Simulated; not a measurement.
# Inequivalent k-points of a Γ-centred 10×10×10 mesh for fcc silver

## Problem

Silver is a metal: its band occupations change abruptly at the Fermi surface, so sums over the Brillouin zone need a fairly dense mesh of k-points. Each inequivalent point requires its own solution of the electronic problem, and the cost of a ground-state run is close to proportional to their number. It is therefore useful to know that number before the run starts.

Take non-magnetic face-centred cubic silver, space group Fm-3m, with one atom in the primitive cell. A Γ-centred mesh divides each primitive reciprocal vector into equal steps.

| quantity | symbol | value | unit | origin |
| --- | --- | --- | --- | --- |
| divisions along reciprocal vector 1 | $n_1$ | 10 | – | setting of the run |
| divisions along reciprocal vector 2 | $n_2$ | 10 | – | setting of the run |
| divisions along reciprocal vector 3 | $n_3$ | 10 | – | setting of the run |
| order of the point group | $∣P∣$ | 48 | – | from the space group |
| order of the group acting on k (point group with k → −k added) | $∣G∣$ | 48 | – | from the space group |
| mesh points with k ≡ −k | $F(I)$ | 8 | – | 2 for each even division and 1 for each odd one, multiplied |

1. Which group relates the band energies at different k-points, and what number of inequivalent points follows from a rough division?
2. How many mesh points does each operation leave in place, and what is the exact number of inequivalent points?
3. What share of the ideal saving is reached, and which operations limit it most?
4. How many points remain if k → −k is the only symmetry left, and what could bring silver to that state?

## Band symmetry and the rough division

A point operation $R$ of the crystal carries a Bloch state at $\mathbf k$ into one of equal energy at $R\mathbf k$. Time reversal does the same for $-\mathbf k$ in a non-magnetic crystal:

$$E_n(R\mathbf k)=E_n(\mathbf k),\qquad E_n(-\mathbf k)=E_n(\mathbf k).$$

The group $G$ acting on $\mathbf k$ is thus the point group with inversion added. Silver already has an inversion centre, so time reversal adds nothing and $|G|=|P|=48$.

The mesh contains

$$N=n_1n_2n_3=10\times10\times10=1000$$

points. A general point has $|G|$ distinct images. If every point were general, the number of inequivalent points would be

$$\frac{N}{|G|}=\frac{1000}{48}=20.8.$$

No point can have more than $|G|$ images, so this is a lower bound. Points on axes and mirror planes have fewer, as do points on zone faces that an operation returns to themselves modulo a reciprocal-lattice vector.

## Points that stay in place

Let $G_{\mathbf k}$ be the set of operations that leave $\mathbf k$ in place. The set of images of $\mathbf k$, its orbit, has $|G|/|G_{\mathbf k}|$ members. Summing $|G_{\mathbf k}|$ over one orbit therefore gives $|G|$, and summing over the whole mesh gives $|G|$ times the number of orbits. The same sum can be taken operation by operation, which gives Burnside's lemma:

$$N_{irr}=\frac{1}{|G|}\sum_R F(R),$$

where $F(R)$ is the number of mesh points with $R\mathbf k=\mathbf k$ modulo a reciprocal-lattice vector.

To find $F(R)$, write $\mathbf k=(m_1\mathbf b_1+m_2\mathbf b_2+m_3\mathbf b_3)/10$, with the integers $m_i$ taken modulo 10. In units of $2\pi/a$, where $a$ is the cubic lattice constant, the reciprocal vectors are $\mathbf b_1=(-1,1,1)$, $\mathbf b_2=(1,-1,1)$ and $\mathbf b_3=(1,1,-1)$. One or two representatives of each kind suffice; all congruences are modulo 10.

- **Mirrors.** Exchanging $k_x$ and $k_y$ exchanges $m_1$ and $m_2$, so $m_1\equiv m_2$. Reversing $k_x$ requires $m_1\equiv m_2+m_3$. Either way two integers are free, giving 100 points.
- **Twofold rotations.** These are the mirrors combined with inversion. The first gives $m_1\equiv-m_2$ and $2m_3\equiv0$; the second gives $2m_1\equiv0$ and $m_2\equiv m_3-m_1$. Each leaves 20 points.
- **Fourfold rotations.** About the $x$ axis, $m_1\equiv0$ and $m_2\equiv m_3$, giving 10 points.
- **Threefold rotations.** A cyclic exchange of the axes requires $m_1\equiv m_2\equiv m_3$, giving 10 points.
- **Inversion.** Each $m_i$ must be 0 or 5, giving 8 points.
- **Fourfold rotoinversions.** The conditions reduce to $4m_2\equiv0$, with $m_1\equiv2m_2$ and $m_3\equiv-m_2$, giving 2 points.
- **Threefold rotoinversions.** The conditions reduce to $2m_1\equiv0$, with $m_2\equiv-m_1$ and $m_3\equiv m_1$, giving 2 points.

operations of G on this mesh, gathered by kind and by the number of mesh points that each leaves in place (from the rotation matrices in the basis of the cell: F counts the solutions of (Rᵀ − 1)k = integer vector on the mesh):

| kind of operation | number of operations | fixed points F of each | product |
| --- | --- | --- | --- |
| identity | 1 | 1000 | 1000 |
| mirror | 9 | 100 | 900 |
| twofold rotation | 9 | 20 | 180 |
| fourfold rotation | 6 | 10 | 60 |
| threefold rotation | 8 | 10 | 80 |
| inversion | 1 | 8 | 8 |
| fourfold rotoinversion | 6 | 2 | 12 |
| threefold rotoinversion | 8 | 2 | 16 |

Adding the products gives

$$\sum_R F(R)=1000+900+180+60+80+8+12+16=2256,$$

and hence

$$N_{irr}=\frac{2256}{48}=47.$$

## The price of the mirror planes

The saving against the full mesh, and its share of the ideal factor $|G|$, are

$$\frac{N}{N_{irr}}=\frac{1000}{47}=21.3,\qquad \eta=\frac{21.3}{48}=0.44.$$

The rough division keeps only the identity's term in Burnside's sum. The other operations together add about 1300, of which the mirrors supply 900.

With $n$ divisions along each vector, the nine mirrors contribute $9n^2$ against the identity's $n^3$, a ratio of $9/n$. The mirror term falls to a tenth of the identity's only at about 90 divisions, so the full factor of 48 is approached only on very dense meshes.

## When only k → −k is left

The group then has two members, the identity and inversion of $\mathbf k$, and Burnside's lemma gives

$$N_{TR}=\frac{N+F(I)}{2}=\frac{1000+8}{2}=504.$$

This is about 11 times the count for the cubic crystal, with a similar rise in cost. A general uniform strain brings silver to this state. Moving the atom within the one-atom cell does not, because it merely shifts the whole crystal; relative displacements need a larger cell. The full 1000 points are needed only when no symmetry links $\mathbf k$ to $-\mathbf k$, which requires the loss of both spatial inversion and time reversal.

## Against the program's own count

The reference is the number of points to which the program reduced the mesh in a plane-wave PAW calculation with the PBE functional. The starting structure came from the Crystallography Open Database.

| quantity | estimate | reference | unit | estimate less reference |
| --- | --- | --- | --- | --- |
| irreducible k-points, against the number that the program reduced the mesh to | 47 | 47 (a) | – | 0 |
| rough estimate, against the same number | 20.8 | 47 (a) | – | −26.2 (−56 %) |

(a) Full calculation: unnamed code, DFT, PBE, plane-wave PAW, default files, scalar-relativistic, ground state.

The exact count agrees with the program's, as two correct counts of the same set must. This checks the symmetry operations and the treatment of zone faces; it does not test the functional or the band energies. The rough estimate is low by 26.2 points, or 56 %, entirely because it treats every point as general.

## A mesh shifted off Γ

The same lemma counts the inequivalent points of a mesh shifted by half a step along each reciprocal vector, provided the sum includes only operations that map the shifted mesh onto itself. Reversing $k_x$ does not: it replaces $m_2$ by $m_1-m_3$, which is a whole number when all three coordinates are half-integers. Comparing that count with a program's would test whether the program uses the symmetry of the mesh as well as that of the crystal.

Measured cost: 0.54 s on 4 threads of Arm Neoverse V1, shared host (SCF and bands, PBE, Ag, 1 atom, k-mesh 10×10×10, cutoff 420 eV).
